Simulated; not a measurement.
# Optical spectrum of NiHS2 (model structure), level by level, part 2 of 2

How far do the settings move the optical read-outs of NiHS2 (model structure)? The cell was made here by substitution or stacking, whether or not such a phase is known.

DFT, PBE+U, plane-wave PAW, default files, scalar-relativistic, independent-particle optical response without local fields.

So far. Step 5 (Cutoff, 300 eV): Against step 3 (now cutoff 300 eV), the absolute moment goes from 1.82 to 1.86 μB.

## Step 7: Functional r2SCAN (continued)

Level of this step: DFT, r2SCAN+U, plane-wave PAW, default files, scalar-relativistic, independent-particle optical response without local fields.

The absorbance of the free sheet has structure finer than the step of the table below, so its rows give means over 0.25 eV, whole bins alone (the curve runs from 0.3 to 10 eV). Peaks (eV: height): base run 0.500: 10.5, 2.850: 7.64, 4.700: 6.16, 6.700: 12.3, 7.750: 12.6, 8.600: 12.9, 9.300: 13.2; functional r2SCAN 0.450: 9.94, 4.000: 5.91, 4.400: 5.42, 7.150: 11.8, 9.900: 14.2.

The runs together. Absorbance of the free sheet against photon energy; means over each step:

| photon energy (eV) | base run (%) | functional r2SCAN (%) |
| --- | --- | --- |
| 0.50 | 8.96 | 8.29 |
| 0.75 | 4.77 | 5.12 |
| 1.00 | 3.68 | 3.28 |
| 1.25 | 3.20 | 3.29 |
| 1.50 | 2.72 | 3.36 |
| 1.75 | 1.85 | 2.34 |
| 2.00 | 1.12 | 1.34 |
| 2.25 | 1.20 | 0.983 |
| 2.50 | 3.14 | 0.875 |
| 2.75 | 5.89 | 0.562 |
| 3.00 | 6.05 | 0.630 |
| 3.25 | 5.32 | 0.683 |
| 3.50 | 3.93 | 1.08 |
| 3.75 | 2.69 | 2.75 |
| 4.00 | 3.05 | 5.04 |
| 4.25 | 3.98 | 4.27 |
| 4.50 | 5.55 | 4.31 |
| 4.75 | 5.02 | 3.01 |
| 5.00 | 2.88 | 3.18 |
| 5.25 | 2.95 | 3.28 |
| 5.50 | 3.00 | 4.82 |
| 5.75 | 3.01 | 5.31 |
| 6.00 | 2.85 | 4.79 |
| 6.25 | 3.92 | 5.08 |
| 6.50 | 8.01 | 4.59 |
| 6.75 | 10.7 | 4.59 |
| 7.00 | 7.90 | 8.13 |
| 7.25 | 8.01 | 9.71 |
| 7.50 | 9.46 | 8.02 |
| 7.75 | 12.1 | 8.72 |
| 8.00 | 11.3 | 10.1 |
| 8.25 | 11.2 | 12.0 |
| 8.50 | 12.3 | 11.4 |
| 8.75 | 11.8 | 11.1 |
| 9.00 | 11.2 | 11.9 |
| 9.25 | 12.9 | 12.8 |
| 9.50 | 12.2 | 13.1 |
| 9.75 | 11.7 | 14.0 |

Against step 3 (now r2SCAN+U, bands 49 and cutoff 500 eV), the absolute moment goes from 1.82 to 2.20 μB, the peak absorbance goes from 13.2 % to 14.2 % and the strongest absorbance peak goes from 9.28 eV to 9.88 eV.

## Step 8: Biaxial strain, x +6.0 %, y +6.0 %

Deforming the cell changes overlaps and with them gaps and oscillator strengths.

This step: DFT, PBE+U, plane-wave PAW, default files, scalar-relativistic, independent-particle optical response without local fields.

File input.yaml:

```yaml
crystal:
  lattice:
    - [3.743934303, -2.9e-09, 0.0]
    - [1.871967154, 3.2423422151, 0.0]
    - [0.0, 0.0, 31.2436791171]
  atoms:
    - { symbol: Ni, position: [0.6666666667, 0.6666666667, 0.2842077468], spin: 1.0 }
    - { symbol: S, position: [0.0, 0.0, 0.2432605692] }
    - { symbol: S, position: [0.3333333333, 0.3333333333, 0.3224016119] }
    - { symbol: H, position: [0.3333333333, 0.3333333333, 0.3660966809] }
  periodic: [true, true, false]
magnetization:
  spin_polarized: true
kpoints:
  mp_grid: { grid: [11, 11, 1] }
scf:
  occupations: { method: fermi_dirac, width: 0.1 }
hamiltonian:
  xc: pbe
  pseudopotentials: { kind: paw }
  hubbard: [{ species: Ni, l: d, u_eff: 6.2 }]
output:
  optics:
    e_range: [0, 10]
    de: 0.05
    sigma: 0.1
    drude_damping: 0.03
    nscf_kmesh: { grid: [21, 21, 1] }
    bands: { spectra_wanted_up_to: 10 }
```

The run is started by

```sh
$ dft run input.yaml --threads 4 --pin off --max-ram 8192MiB --backend cpu --events-out ev --progress --plain --runs-dir out
```

Numbers of over 12 decimals in the logs are rounded to 6 here.

Log:

```text
[...]
Crystal: 4 atoms, lattice volume = 379.271 Å³
Basis set: ecut = 420 eV, 7461 PW (Γ)
Bands: 20, of which v1, the nominal top of the filled ones, is band 16 counted from 1 (15 counted from 0)
[...]
k-points: 16 of 121 (time reversal used)
[...]
SCF 1 converged in 29 iterations: F = -7657.473828 eV  dr2 = 1.45e-12
[...]
k-points: 36 of 121 (time reversal used)
[...]
SCF converged after 29 iterations
Magnetization: 1.0014 μB (16.0007 up, 14.9993 down)
[...]
Free energy (F): -7657.473828 eV
[...]
Fermi energy:    -5.327316 eV
[...]
(head of the table of spectra)
# intraband_term = drude
# n_periodic_directions = 2
[...]
# eps1_interband_at_0_completed(xx yy zz) = 18.042035 18.042035 2.121745
# k_sum = mesh_cells
# eps2_relative_error = 0.0011
# drude_weight_relative_error = 0.0046
# eps1_interband_at_0_relative_error = 0.0107
# f_sum_interband_n_eff(xx yy zz) = 14.168956 14.168956 14.588513
# f_sum_interband_n_eff_momentum_only(xx yy zz) = 15.392802 15.392802 16.054125
# fermi_ev = -5.328869
# fermi_mp_grid = 21 21 1
# fermi_mp_shift = 0 0 0
# occupation_method = fermi_dirac
# smearing_width_ev = 1e-1
# drude_damping_ev = 3e-2
[...]
# drude_plasma_energy_ev(xx yy zz) = 0.901036 0.901036 0.000000
# f_sum_intraband_n_eff(xx yy zz) = 0.223316 0.223316 0.000000
# f_sum_n_eff(xx yy zz) = 14.392272 14.392272 14.588513 of n_electrons = 31.000000
```

Elapsed: 3 min, on 4 threads of Intel Xeon Platinum 8259CL at 2.50GHz (Skylake/Cascade Lake), shared host; peak memory 3.5 GiB.

This step gave:

* absolute magnetization: 2.064 μB
* site moments: 1.471, -0.3460, 0.003255, 0.007035 μB
* strongest absorbance peak: 6.449 eV
* peak absorbance: 12.76 %
* bands summed: 59
* spectra valid up to: 16.07 eV
* program's estimate of the k-sum error in Im epsilon: 0.11 %
* electrons in the f-sum: 14.39

The atoms keep their fractional positions in the strained cell; they aren't relaxed.

The absorbance of the free sheet has structure finer than the step of the table below, so its rows give means over 0.5 eV, whole bins alone (the curve runs from 0.3 to 10 eV). Peaks (eV: height): base run 0.50: 10.5, 2.85: 7.64, 4.70: 6.16, 6.70: 12.3, 7.75: 12.6, 8.60: 12.9, 9.30: 13.2; biaxial strain, x +6.0 %, y +6.0 % 0.40: 10.6, 1.00: 4.39, 2.75: 6.03, 4.15: 4.98, 6.45: 12.8, 8.35: 12.3.

The runs together. The absorbance of the free sheet by photon energy; means over each step:

| photon energy (eV) | base run (%) | biaxial strain, x +6.0 %, y +6.0 % (%) |
| --- | --- | --- |
| 1.0 | 3.64 | 3.19 |
| 1.5 | 2.75 | 1.43 |
| 2.0 | 1.21 | 0.721 |
| 2.5 | 3.07 | 2.43 |
| 3.0 | 6.13 | 4.92 |
| 3.5 | 4.00 | 3.06 |
| 4.0 | 2.97 | 3.90 |
| 4.5 | 5.46 | 3.38 |
| 5.0 | 3.23 | 2.45 |
| 5.5 | 2.98 | 3.07 |
| 6.0 | 2.96 | 4.79 |
| 6.5 | 8.13 | 10.7 |
| 7.0 | 8.33 | 10.2 |
| 7.5 | 9.75 | 8.83 |
| 8.0 | 11.5 | 9.45 |
| 8.5 | 12.0 | 11.1 |
| 9.0 | 11.6 | 10.5 |
| 9.5 | 12.4 | 10.0 |

## Step 9: Summary of results

| Property | Result |
| --- | --- |
| strongest absorbance peak | 9.28 eV |
| peak absorbance | 13.2 % |

**Reading.** In the base run the highest peak of the absorbance, the carriers’ rise at the lowest energies apart, is 13.2 % of normally incident light, at 9.28 eV (E ∥ x, up to 10 eV). The carriers' damping of 0.03 eV is typed, not computed; it shapes the response at the lowest energies. The magnetic state comes from one start and need not be the lowest. In the base run the cell is 31.2 Å high, and the in-plane polarisability is (ε − 1) times that height over 4π; a run in another cell uses its own height. The Fermi-Dirac width of 0.1 eV acts as an electron temperature of 1200 K in the carriers' term.

[Logs are printed without paths, hosts, clocks, repeated set-up lines and the standing remarks that a program may print on its own settings, such as how far it seeks lower states.]

[Hosts, paths, dates, database ids (printed as entryN), source tags and the programs' standing remarks are cut or masked in the printed files.]
